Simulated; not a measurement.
# CrTe2: parallel and opposed starts, part 2 of 2

Does CrTe2 prefer parallel or opposed moments?

Plane-wave spin-polarised DFT; first run at PBE with U = 3.5 eV on Cr d; each input names its own settings.

So far, largest site moment (μB): step 2 (run 1 (ferro +)) 3.34; step 3 (start 2: antiferro q=(0,1/2,0) +−) 3.32; step 4 (order 3, typed as antiferro q=(0,0,1/2) +−) 3.40.

### 5. Start 4: ferro +

Level of this step: PBE with U = 3.5 eV on Cr d; plane-wave spin-polarised DFT, collinear, PAW, self-consistent single point; PAW set soft_1.

The same order again, its shells started from the orbital state of the lowest run.

Input file input.yaml:

```yaml
crystal:
  lattice:
    - [3.8632595901, 0.0, 0.0]
    - [-1.9316297951, 3.3456809465, 0.0]
    - [0.0, 0.0, 6.1995532122]
  atoms:
    - { symbol: Cr, position: [0.0, 0.0, 0.5], spin: 3.0 }
    - { symbol: Te, position: [0.33333333, 0.66666667, 0.25212453] }
    - { symbol: Te, position: [0.66666667, 0.33333333, 0.74787547] }
magnetization:
  spin_polarized: true
kpoints:
  mp_grid: { grid: [8, 8, 4] }
hamiltonian:
  xc: pbe
  hubbard:
    occupation_matrices:
      a0_more:
        matrix:
          - [0.9786, 0.0, 0.0, 0.0, 0.0]
          - [0.0, 0.7948, 0.0, 0.0, 0.12]
          - [0.0, 0.0, 0.7948, 0.12, 0.0]
          - [0.0, 0.0, 0.12, 0.8971, 0.0]
          - [0.0, 0.12, 0.0, 0.0, 0.8971]
      a0_less:
        matrix:
          - [0.0497, 0.0, 0.0, 0.0, 0.0]
          - [0.0, 0.1791, 0.0, 0.0, -0.0858]
          - [0.0, 0.0, 0.1791, -0.0858, 0.0]
          - [0.0, 0.0, -0.0858, 0.1127, 0.0]
          - [0.0, -0.0858, 0.0, 0.0, 0.1127]
    sites:
      - { site: 0, l: d, u_eff: 3.5, starting_ns: [{ spin: up, occupation_matrix: a0_more }, { spin: down, occupation_matrix: a0_less }] }
    projectors: ortho-atomic
  pseudopotentials: { kind: paw, paw: { folder: soft_1 } }
scf:
  occupations: { method: fermi_dirac, width: 0.05 }
  lower_state_search: "off"
checkpoint:
  write: ground.run
  compress: false
  write_wavefunctions: false
  write_every: 100000
```

Launch:

```sh
$ dft run input.yaml --threads 4 --pin off --max-ram 8192MiB --backend cpu --events-out ev --progress --plain --runs-dir out
```

Numbers of over 12 decimals in the logs are rounded to 6 here.

Log:

```text
[...]
Crystal: 3 atoms, lattice volume = 80.131 Å³
Basis set: ecut = 420 eV, 1557 PW (Γ)
Bands: 30, of which v1, the nominal top of the filled ones, is band 23 counted from 1 (22 counted from 0)
Symmetry: 12 space group operations
[...]
k-points: 35 of 256
[...]
Starting moments: Σ|m| = 3 μB on 1 of 3 sites
[...]
Free energy (F): -17336.308635 eV
[...]
Internal energy: -17336.297037 eV  (E = F + TS)
E sigma→0 (E₀):  -17336.302836 eV
Entropy (-TS):   -0.011598 eV (-3.866 meV/atom)
Fermi energy:    9.552709 eV
[...]
--- Specified on-site occupations, and those of the state reported ---
  electrons in the specified blocks: 4.9957 specified, 5.0012 found
[...]
Occupation matrices written to <dir>
[key lines of the parts left out:]
SCF converged after 13 iterations
Magnetization: 2.7643 μB (24.3821 up, 21.6179 down)
```

The job ended after 2.8 s (4 threads of Arm Neoverse V1, shared host; peak memory 0.45 GiB).

The run ends ferromagnetic, with moments up to 3.34 μB.

It ends on the same state as the earlier run of this order.

### 6. Run 5 (antiferro q=(0,1/2,0) +−)

The same order again, its shells started from the orbital state of the lowest run.

input.yaml, as its differences from that of step 5:

```diff
@@ -3,3 +3,3 @@
     - [3.8632595901, 0.0, 0.0]
-    - [-1.9316297951, 3.3456809465, 0.0]
+    - [-3.8632595902, 6.691361893, 0.0]
     - [0.0, 0.0, 6.1995532122]
@@ -7,4 +7,7 @@
     - { symbol: Cr, position: [0.0, 0.0, 0.5], spin: 3.0 }
-    - { symbol: Te, position: [0.33333333, 0.66666667, 0.25212453] }
-    - { symbol: Te, position: [0.66666667, 0.33333333, 0.74787547] }
+    - { symbol: Cr, position: [0.0, 0.5, 0.5], spin: -3.0 }
+    - { symbol: Te, position: [0.33333333, 0.333333335, 0.25212453] }
+    - { symbol: Te, position: [0.33333333, 0.833333335, 0.25212453] }
+    - { symbol: Te, position: [0.66666667, 0.166666665, 0.74787547] }
+    - { symbol: Te, position: [0.66666667, 0.666666665, 0.74787547] }
 magnetization:
@@ -12,3 +15,3 @@
 kpoints:
-  mp_grid: { grid: [8, 8, 4] }
+  mp_grid: { grid: [8, 4, 4] }
 hamiltonian:
@@ -33,2 +36,3 @@
       - { site: 0, l: d, u_eff: 3.5, starting_ns: [{ spin: up, occupation_matrix: a0_more }, { spin: down, occupation_matrix: a0_less }] }
+      - { site: 1, l: d, u_eff: 3.5, starting_ns: [{ spin: up, occupation_matrix: a0_less }, { spin: down, occupation_matrix: a0_more }] }
     projectors: ortho-atomic
```

Log:

```text
[...]
Crystal: 6 atoms, lattice volume = 160.261 Å³
Basis set: ecut = 420 eV, 3123 PW (Γ)
Bands: 59, of which v1, the nominal top of the filled ones, is band 46 counted from 1 (45 counted from 0)
Symmetry: 4 space group operations
[...]
k-points: 46 of 128
[...]
Starting moments: Σ|m| = 6 μB on 2 of 6 sites
[...]
Free energy (F): -34672.446902 eV
[...]
Internal energy: -34672.417258 eV  (E = F + TS)
E sigma→0 (E₀):  -34672.432080 eV
Entropy (-TS):   -0.029644 eV (-4.941 meV/atom)
Fermi energy:    9.616572 eV
[...]
--- Specified on-site occupations, and those of the state reported ---
  electrons in the specified blocks: 9.9914 specified, 9.9786 found
[...]
Occupation matrices written to <dir>
[key lines of the parts left out:]
SCF converged after 13 iterations
Magnetization: 0.0000 μB (46.0000 up, 46.0000 down)
```

Run time: 9.1 s. Hardware: 4 threads; peak memory 0.97 GiB; 35 s of CPU time.

The run ends antiferromagnetic, with moments up to 3.32 μB, 28.4 meV an atom above the first run in free energy.

It ends on the same state as the earlier run of this order.

### 7. The states side by side

Lowest of the starts tried; no proof of the ground state. Ranking, by row:

| typed order | final state | order kept | energy over the lowest (meV an atom) | energy (meV a magnetic atom) | largest moment (μB) | net moment (μB a cell) | atoms |
| --- | --- | --- | --- | --- | --- | --- | --- |
| antiferro q=(0,0,1/2) +- | antiferromagnetic | yes | 0 | 0 | 3.399 | 0 | 6 |
| ferro + | ferromagnetic | yes | 12.84 | 38.51 | 3.339 | 2.764 | 3 |
| antiferro q=(0,1/2,0) +- | antiferromagnetic | yes | 41.23 | 123.7 | 3.316 | 0 | 6 |

### 8. Do the couplings give these energies?

Couplings from a run on the lowest state (constrained moments), the nearest shells, then any above a tenth of the largest J:

| pair | distance (Å) | mean J (meV) | range within the shell (meV) |
| --- | --- | --- | --- |
| Cr–Cr | 3.86 | 12.6 | 0 |
| Cr–Cr | 6.20 | 1.38 | 0 |
| Cr–Cr | 6.69 | 1.37 | 0 |
| Cr–Cr | 7.30 | 0.0756 | 0 |
| Cr–Cr | 7.73 | -0.583 | 0 |
| Cr–Cr | 9.12 | -1.04 | 1.8 |
| Cr–Cr | 9.91 | -0.174 | 0 |
| Cr–Cr | 10.22 | -0.502 | 0 |

With E = −Σ J e·e over ordered pairs, summed pair by pair out to 11.59 Å, the orders cost (meV a magnetic atom):

| typed order | self-consistent | from the couplings |
| --- | --- | --- |
| antiferro q=(0,0,1/2) +- | 0.0 | 0.0 |
| ferro + | 38.5 | 21.9 |
| antiferro q=(0,1/2,0) +- | 123.7 | 108.9 |

### 9. Outcome

```yaml
lowest_state_found: antiferromagnetic (typed antiferro q=(0,0,1/2) +−)
largest_site_moment_in_that_state: 3.40 μB
net_moment_a_cell_in_that_state: 0 μB
next_state: ferromagnetic, 38.5 meV a magnetic atom higher
```

In words: Of the runs that finished, the antiferromagnetic state from the start «antiferro q=(0,0,1/2) +−» lies lowest, with moments up to 3.40 μB, 39 meV a magnetic atom below the next, a ferromagnetic state. The moments on Cr change by no more than 3 % between the orders, so they keep their size. The couplings rank the orders as the self-consistent runs do; the largest miss is 16.6 meV, on an order at 38.5 meV.

To bear in mind: Only free energies at a smearing of 0.05 eV are compared; with states at the Fermi level the differences shift at zero width. Only 3 distinct end states were reached, which is no proof of the ground state: further patterns and wavevectors are not in the ranking. The cell is a computed entry of a database, at its computed volume; whether it is the phase that this substance takes at low temperature was not checked, so the results belong to this structure alone. The program's own search for lower states was off in the run that this rests on. This state has no gap, for one spin at least. Whether the real crystal is a metal was not checked: correlation or a distortion that this level or cell lacks can open a gap in such compounds, and a U can create order in a metal.

[Logs and program files are shortened in this print: banners, set-up blocks, solver, clock and traceback lines can be left out without a mark of their own.]

[Logs are printed without paths, hosts, clocks, repeated set-up lines and the standing remarks that a program may print on its own settings, such as how far it seeks lower states.]

[Hosts, paths, dates, database ids (printed as entryN), source tags and the programs' standing remarks are cut or masked in the printed files.]

[Where a cell is said to come from a database of computed structures, the database is the Materials Project.]
